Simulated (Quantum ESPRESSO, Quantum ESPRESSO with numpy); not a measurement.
# Strain and the band edges of AgBr, part 2 of 2

Wanted: volume and shear deformation potentials of AgBr, with elastic constants from the same runs. The cell was relaxed beforehand at this level; its volume lies 8.0 % under that of the starting entry.

Quantum ESPRESSO 7.5; DFT LDA, scalar-relativistic, plane waves, PseudoDojo norm-conserving pseudopotentials.

So far. Step 6 (Ground state of the strained cell: uniform, -1 %): The run ends at a pressure of 2.06 GPa. Step 8 (Ground state of the strained cell: along z, +1 %): The run ends at a pressure of -0.61 GPa.

The database entry behind the starting cell differs from later determinations by our own check (about 0.6 % short of the room-temperature cell), so it need not match the best structure at ambient conditions.

## (10) Ground state of the strained cell: along z, -1 %

The opposite sign, so that central differences cancel the even orders.

The cell differs from the one that the last finished run ended in (a 3.968 → 3.928 Å, b 3.968 → 3.928 Å, α 60.2 → 59.8°, β 60.2 → 59.8°, γ 59.7 → 60.3°).

The input, scf.in:

```
&CONTROL
  calculation = 'scf'
  prefix      = 'x'
  outdir      = './tmp'
  pseudo_dir  = './pseudo'
  tprnfor     = .true.
  tstress     = .true.
/
&SYSTEM
  ibrav       = 0
  nat         = 2
  ntyp        = 2
  ecutwfc     = 86.0
  occupations = 'fixed'
  nbnd        = 15
/
&ELECTRONS
  conv_thr         = 1.0d-10
  mixing_beta      = 0.7
  electron_maxstep = 100
/
ATOMIC_SPECIES
 Ag    107.8682  Ag.upf
 Br     79.9040  Br.upf
CELL_PARAMETERS angstrom
     0.000000000    2.791655800    2.763739242
     2.791655800    0.000000000    2.763739242
     2.791655800    2.791655800    0.000000000
ATOMIC_POSITIONS crystal
 Ag     0.000000000   0.000000000   0.000000000
 Br     0.500000000   0.500000000   0.500000000
K_POINTS automatic
 8 8 8 0 0 0
```

Command:

```
OMP_NUM_THREADS=1 mpirun -n 4 pw.x -nk 4 -in scf.in > scf.out
```

Output:

```text
[banner, memory and clock lines left out]
Program PWSCF v.7.5

     Message from routine setup:
     using ibrav=0 with symmetry is DISCOURAGED, use correct ibrav instead

     G-vector sticks info

     bravais-lattice index     =            0
     lattice parameter (alat)  =       7.4234  a.u.
     unit-cell volume          =     290.7016 (a.u.)^3
     number of atoms/cell      =            2
     number of atomic types    =            2
     number of electrons       =        26.00
[...]
atom    2 type  2   force =    -0.00000000    0.00000000    0.00000000

     Total force =     0.000000     Total SCF correction =     0.000000

     Computing stress (Cartesian axis) and pressure

          total   stress  (Ry/bohr**3)                   (kbar)     P=        6.61
   0.00003235   0.00000000   0.00000000            4.76        0.00        0.00
  -0.00000000   0.00003235   0.00000000           -0.00        4.76        0.00
   0.00000000   0.00000000   0.00007013            0.00        0.00       10.32

     XML data file, charge density, pseudopotentials, collected wavefunctions
[key lines of the parts left out:]
!    total energy              =    -341.57380561 Ry
convergence has been achieved in   9 iterations
```

It took 18 s on 4 MPI ranks of Arm Neoverse V1, shared host; peak memory 0.29 GiB; 71 s of CPU time.

The run ends at a pressure of 0.66 GPa.

## (11) Strained cell: along z, -1 %

The input, bands.in:

```
&CONTROL
  verbosity = 'high'
  calculation = 'bands'
  prefix      = 'x'
  outdir      = './tmp'
  pseudo_dir  = './pseudo'
/
&SYSTEM
  nbnd = 20
  ibrav       = 0
  nat         = 2
  ntyp        = 2
  ecutwfc     = 86.0
  occupations = 'fixed'
/
&ELECTRONS
  diago_full_acc = .true.
  diago_thr_init = 1.0d-9
  conv_thr         = 1.0d-10
  mixing_beta      = 0.7
  electron_maxstep = 100
/
ATOMIC_SPECIES
 Ag    107.8682  Ag.upf
 Br     79.9040  Br.upf
CELL_PARAMETERS angstrom
     0.000000000    2.791655800    2.763739242
     2.791655800    0.000000000    2.763739242
     2.791655800    2.791655800    0.000000000
ATOMIC_POSITIONS crystal
 Ag     0.000000000   0.000000000   0.000000000
 Br     0.500000000   0.500000000   0.500000000
K_POINTS crystal
 5
   0.000000000  0.000000000  0.000000000 1
   0.000000000  0.500000000  0.000000000 1
   0.500000000  0.000000000  0.000000000 1
   0.000000000  0.000000000  0.500000000 1
   0.500000000  0.500000000  0.500000000 1
```

Command:

```
OMP_NUM_THREADS=1 mpirun -n 4 pw.x -nk 4 -in bands.in > bands.out
```

Output:

```text
[banner, memory and clock lines left out]
Program PWSCF v.7.5

     Atomic positions and unit cell read from directory:
     ./tmp/x.save/

     Message from routine setup:
     using ibrav=0 with symmetry is DISCOURAGED, use correct ibrav instead

     G-vector sticks info

     bravais-lattice index     =            0
     lattice parameter (alat)  =       7.4234  a.u.
     unit-cell volume          =     290.7016 (a.u.)^3
     number of atoms/cell      =            2
     number of atomic types    =            2
     number of electrons       =        26.00
[...]
16.5387  21.8290  22.8176  22.9045

          k =-0.3518 0.3518 0.3553 (  3886 PWs)   bands (ev):

[...]
16.5387  21.8290  22.8176  22.9045

          k = 0.3518 0.3518-0.3553 (  3886 PWs)   bands (ev):

[...]
16.5387  21.8290  22.8176  22.9045

     [... levels at further points cut ...]
          k = 0.3518 0.3518 0.3553 (  3886 PWs)   bands (ev):

   -80.7829 -44.3809 -44.3777 -44.3767  -5.6121   3.3976   4.6964   4.7306
     6.6720   6.6751   7.0688   9.5441   9.6140  12.8072  15.9275  16.0359
    16.5387  21.8290  22.8176  22.9045

     XML data file, pseudopotentials, collected wavefunctions
```

Run time: 2 s. Hardware: 4 MPI ranks; peak memory 0.29 GiB.

From the highest filled level of the list; bands 1 to 13 are filled. Levels at the listed points:

```tsv
k1	k2	k3	band 11 (eV)	band 12 (eV)	band 13 (eV)	band 14 (eV)	band 15 (eV)	band 16 (eV)
0	0	0	-2.345	-2.304	-2.304	0.3493	9.8	9.8
0	0.5	0	-2.545	-0.0699	0	3.193	6.313	6.422
0.5	0	0	-2.545	-0.0699	0	3.193	6.313	6.422
0	0	0.5	-2.545	-0.0699	0	3.193	6.313	6.422
0.5	0.5	0.5	-2.545	-0.0699	0	3.193	6.313	6.422
```

## (12) Ground state of the strained cell: shear along [111], +1 %

A shear along [111] gives the trigonal potential and C44.

The cell differs from the one that the last finished run ended in (a 3.928 → 3.988 Å, b 3.928 → 3.988 Å, c 3.948 → 3.988 Å, α 59.8 → 58.7°, β 59.8 → 58.7°, γ 60.3 → 58.7°).

Edit scf.in of step 10 so:

```diff
@@ -25,5 +25,5 @@
 CELL_PARAMETERS angstrom
-     0.000000000    2.791655800    2.763739242
-     2.791655800    0.000000000    2.763739242
-     2.791655800    2.791655800    0.000000000
+     0.055833116    2.819572358    2.819572358
+     2.819572358    0.055833116    2.819572358
+     2.819572358    2.819572358    0.055833116
 ATOMIC_POSITIONS crystal
```

Command:

```
OMP_NUM_THREADS=1 mpirun -n 4 pw.x -nk 4 -in scf.in > scf.out
```

Output:

```text
[banner, memory and clock lines left out]
Program PWSCF v.7.5

     Message from routine setup:
     using ibrav=0 with symmetry is DISCOURAGED, use correct ibrav instead

     G-vector sticks info

     bravais-lattice index     =            0
     lattice parameter (alat)  =       7.5360  a.u.
     unit-cell volume          =     293.5505 (a.u.)^3
     number of atoms/cell      =            2
     number of atomic types    =            2
     number of electrons       =        26.00
[...]
atom    2 type  2   force =    -0.00000000    0.00000000   -0.00000000

     Total force =     0.000000     Total SCF correction =     0.000000

     Computing stress (Cartesian axis) and pressure

          total   stress  (Ry/bohr**3)                   (kbar)     P=       -0.12
  -0.00000081  -0.00001034  -0.00001034           -0.12       -1.52       -1.52
  -0.00001034  -0.00000081  -0.00001034           -1.52       -0.12       -1.52
  -0.00001034  -0.00001034  -0.00000081           -1.52       -1.52       -0.12

     XML data file, charge density, pseudopotentials, collected wavefunctions
[key lines of the parts left out:]
!    total energy              =    -341.57381819 Ry
convergence has been achieved in   9 iterations
```

Elapsed: 20 s, on 4 MPI ranks; peak memory 0.29 GiB; 80 s of CPU time.

The run ends at a pressure of -0.01 GPa.

## (13) Strained cell: shear along [111], +1 %

Edit bands.in of step 11 so:

```diff
@@ -26,5 +26,5 @@
 CELL_PARAMETERS angstrom
-     0.000000000    2.791655800    2.763739242
-     2.791655800    0.000000000    2.763739242
-     2.791655800    2.791655800    0.000000000
+     0.055833116    2.819572358    2.819572358
+     2.819572358    0.055833116    2.819572358
+     2.819572358    2.819572358    0.055833116
 ATOMIC_POSITIONS crystal
```

Command:

```
OMP_NUM_THREADS=1 mpirun -n 4 pw.x -nk 4 -in bands.in > bands.out
```

Output:

```text
[banner, memory and clock lines left out]
Program PWSCF v.7.5

     Atomic positions and unit cell read from directory:
     ./tmp/x.save/

     Message from routine setup:
     using ibrav=0 with symmetry is DISCOURAGED, use correct ibrav instead

     G-vector sticks info

     bravais-lattice index     =            0
     lattice parameter (alat)  =       7.5360  a.u.
     unit-cell volume          =     293.5505 (a.u.)^3
     number of atoms/cell      =            2
     number of atomic types    =            2
     number of electrons       =        26.00
[...]
16.3001  21.6069  22.3600  22.9805

          k =-0.3643 0.3572 0.3572 (  3934 PWs)   bands (ev):

[...]
16.3001  21.6069  22.3600  22.9805

          k = 0.3572 0.3572-0.3643 (  3934 PWs)   bands (ev):

[...]
16.3001  21.6069  22.3600  22.9805

     [... levels at further points cut ...]
          k = 0.3501 0.3501 0.3501 (  3942 PWs)   bands (ev):

   -80.9255 -44.5202 -44.5202 -44.5202  -5.7741   3.2773   4.6789   4.6789
     6.5163   6.5163   6.8645   9.3863   9.3863  12.7765  16.0260  16.0260
    16.2201  21.7199  22.5597  22.5597

     XML data file, pseudopotentials, collected wavefunctions
```

It took 1.8 s on 4 MPI ranks; peak memory 0.29 GiB; 7.1 s of CPU time.

From the highest filled level of the list; bands 1 to 13 are filled. Levels at the listed points:

```tsv
k1	k2	k3	band 11 (eV)	band 12 (eV)	band 13 (eV)	band 14 (eV)	band 15 (eV)	band 16 (eV)
0	0	0	-2.384	-2.2	-2.2	0.3562	9.57	9.954
0	0.5	0	-2.471	-0.0377	0	3.196	6.222	6.467
0.5	0	0	-2.471	-0.0377	0	3.196	6.222	6.467
0	0	0.5	-2.471	-0.0377	0	3.196	6.222	6.467
0.5	0.5	0.5	-2.552	-0.0306	-0.0306	3.36	6.609	6.609
```

## (14) Ground state of the strained cell: shear along [111], -1 %

The same strain reversed: the difference of the two runs gives the linear term.

The cell differs from the one that the last finished run ended in (a 3.988 → 3.909 Å, b 3.988 → 3.909 Å, c 3.988 → 3.909 Å, α 58.7 → 61.3°, β 58.7 → 61.3°, γ 58.7 → 61.3°).

Edit scf.in of step 12 so:

```diff
@@ -25,5 +25,5 @@
 CELL_PARAMETERS angstrom
-     0.055833116    2.819572358    2.819572358
-     2.819572358    0.055833116    2.819572358
-     2.819572358    2.819572358    0.055833116
+    -0.055833116    2.763739242    2.763739242
+     2.763739242   -0.055833116    2.763739242
+     2.763739242    2.763739242   -0.055833116
 ATOMIC_POSITIONS crystal
```

Command:

```
OMP_NUM_THREADS=1 mpirun -n 4 pw.x -nk 4 -in scf.in > scf.out
```

Output:

```text
[banner, memory and clock lines left out]
Program PWSCF v.7.5

     Message from routine setup:
     using ibrav=0 with symmetry is DISCOURAGED, use correct ibrav instead

     G-vector sticks info

     bravais-lattice index     =            0
     lattice parameter (alat)  =       7.3868  a.u.
     unit-cell volume          =     293.5493 (a.u.)^3
     number of atoms/cell      =            2
     number of atomic types    =            2
     number of electrons       =        26.00
[...]
atom    2 type  2   force =     0.00000000   -0.00000000    0.00000000

     Total force =     0.000000     Total SCF correction =     0.000000

     Computing stress (Cartesian axis) and pressure

          total   stress  (Ry/bohr**3)                   (kbar)     P=       -0.12
  -0.00000081   0.00000992   0.00000992           -0.12        1.46        1.46
   0.00000992  -0.00000081   0.00000992            1.46       -0.12        1.46
   0.00000992   0.00000992  -0.00000081            1.46        1.46       -0.12

     XML data file, charge density, pseudopotentials, collected wavefunctions
[key lines of the parts left out:]
!    total energy              =    -341.57381951 Ry
convergence has been achieved in   9 iterations
```

It took 19 s on 4 MPI ranks; peak memory 0.29 GiB.

The run ends at a pressure of -0.01 GPa.

## (15) Strained cell: shear along [111], -1 %

Edit bands.in of step 13 so:

```diff
@@ -26,5 +26,5 @@
 CELL_PARAMETERS angstrom
-     0.055833116    2.819572358    2.819572358
-     2.819572358    0.055833116    2.819572358
-     2.819572358    2.819572358    0.055833116
+    -0.055833116    2.763739242    2.763739242
+     2.763739242   -0.055833116    2.763739242
+     2.763739242    2.763739242   -0.055833116
 ATOMIC_POSITIONS crystal
```

Command:

```
OMP_NUM_THREADS=1 mpirun -n 4 pw.x -nk 4 -in bands.in > bands.out
```

Output:

```text
[banner, memory and clock lines left out]
Program PWSCF v.7.5

     Atomic positions and unit cell read from directory:
     ./tmp/x.save/

     Message from routine setup:
     using ibrav=0 with symmetry is DISCOURAGED, use correct ibrav instead

     G-vector sticks info

     bravais-lattice index     =            0
     lattice parameter (alat)  =       7.3868  a.u.
     unit-cell volume          =     293.5493 (a.u.)^3
     number of atoms/cell      =            2
     number of atomic types    =            2
     number of electrons       =        26.00
[...]
16.2613  21.6626  22.3720  22.7616

          k =-0.3431 0.3501 0.3501 (  3944 PWs)   bands (ev):

[...]
16.2613  21.6626  22.3720  22.7616

          k = 0.3501 0.3501-0.3431 (  3944 PWs)   bands (ev):

[...]
16.2613  21.6626  22.3720  22.7616

     [... levels at further points cut ...]
          k = 0.3572 0.3572 0.3572 (  3960 PWs)   bands (ev):

   -80.9253 -44.5236 -44.5189 -44.5189  -5.6987   3.3405   4.5326   4.5326
     6.5508   6.5508   6.9777   9.4039   9.4039  12.5410  15.6185  15.6185
    16.3365  21.5575  22.8086  22.8086

     XML data file, pseudopotentials, collected wavefunctions
```

Elapsed: 1.9 s, on 4 MPI ranks; peak memory 0.29 GiB; 7.5 s of CPU time.

From the highest filled level of the list; bands 1 to 13 are filled. Levels at the listed points:

```tsv
k1	k2	k3	band 11 (eV)	band 12 (eV)	band 13 (eV)	band 14 (eV)	band 15 (eV)	band 16 (eV)
0	0	0	-2.314	-2.314	-2.141	0.3613	9.698	9.698
0	0.5	0	-2.503	-0.0396	0	3.28	6.354	6.617
0.5	0	0	-2.503	-0.0396	0	3.28	6.354	6.617
0	0	0.5	-2.503	-0.0396	0	3.28	6.354	6.617
0.5	0.5	0.5	-2.434	-0.0081	-0.0081	3.129	6.207	6.207
```

## (16) Deformation potentials

Levels of different cells share no zero. Differences between bands need none; single edges are taken against the potential at the nuclei and a deep semicore band.

This step: DFT LDA, scalar-relativistic, plane waves, PseudoDojo norm-conserving pseudopotentials (Quantum ESPRESSO with numpy post-processing).

This step gave:

```
bulk modulus                            : 63.7 GPa
conduction volume potential             : -4.402 eV, from the deepest semicore band
valence volume potential                : -4.111 eV, from the deepest semicore band
C11                                     : 97.2 GPa
C12                                     : 46.7 GPa
C44                                     : 7.4 GPa
effective acoustic potentials           : 4.4 eV, electrons, as the scattering model takes them: the volume part, with a shear part where a uniaxial potential or b and d were obtained; below cubic symmetry the r.m.s. over the strain directions that were run, each counted once
volume deformation potential of the gap : -0.29 eV, dE_gap/dlnV
pressure coefficient of the gap         : 4.6 meV/GPa
```

Central differences at +-0.01; hydro per unit volume strain; trig: xy = yz = xz; mean over a degenerate set; potential at the nuclei: smooth potential under a Gaussian of 0.2 Å, mean over atoms; neither reference gives absolute potentials. Deformation, by row:

```tsv
strain	band	point	kx (Å⁻¹)	ky (Å⁻¹)	kz (Å⁻¹)	dE/d(strain), from the electrostatic potential at the nuclei (eV)	the same from the deepest semicore band (eV)	lowest branch less the mean (eV)	highest branch less the mean (eV)
hydro	conduction	Γ	0	0	0	-4.343	-4.402	-	-
hydro	valence	L	-0.563	0.563	-0.563	-4.053	-4.111	0	0
zz	conduction	Γ	0	0	0	-4.343	-4.403	-	-
zz	valence	L	-0.563	0.563	-0.563	-4.051	-4.111	-3.466	3.466
trig	conduction	Γ	0	0	0	-0.004	-0.003	-	-
trig	valence	L	-0.563	0.563	-0.563	0.297	0.298	-1.934	1.934
trig	valence	L	-0.563	-0.563	-0.563	-0.878	-0.877	0	0
```

One per cent more volume, by uniform scaling, moves the gap of 0.38 eV by -3 meV.

## (17) Outcome

```json
{"bulk modulus": "63.7 GPa", "conduction volume potential": "-4.402 eV, from the deepest semicore band", "valence volume potential": "-4.111 eV, from the deepest semicore band", "C11": "97.2 GPa", "C12": "46.7 GPa", "C44": "7.4 GPa", "effective acoustic potentials": "4.4 eV, electrons, as the scattering model takes them: the volume part, with a shear part where a uniaxial potential or b and d were obtained; below cubic symmetry the r.m.s. over the strain directions that were run, each counted once", "volume deformation potential of the gap": "-0.29 eV, dE_gap/dlnV", "pressure coefficient of the gap": "4.6 meV/GPa"}
```

In words: The gap changes by -0.29 eV per unit of uniform volume strain, and by 5 meV per GPa of hydrostatic pressure. The gap hardly moves with uniform scaling of the cell. Differences between bands need no reference. Shifts of a single edge depend on the reference, and neither one used here is absolute. Spin–orbit coupling is left out, which can shift and split bands of the heavier elements.

[Launcher and loader lines and one remark on files are left out of these logs.]

[Logs are printed without paths, hosts, clocks, repeated set-up lines and the standing remarks that a program may print on its own settings, such as how far it seeks lower states.]

[Hosts, paths, dates, database ids (printed as entryN), source tags and the programs' standing remarks are cut or masked in the printed files.]
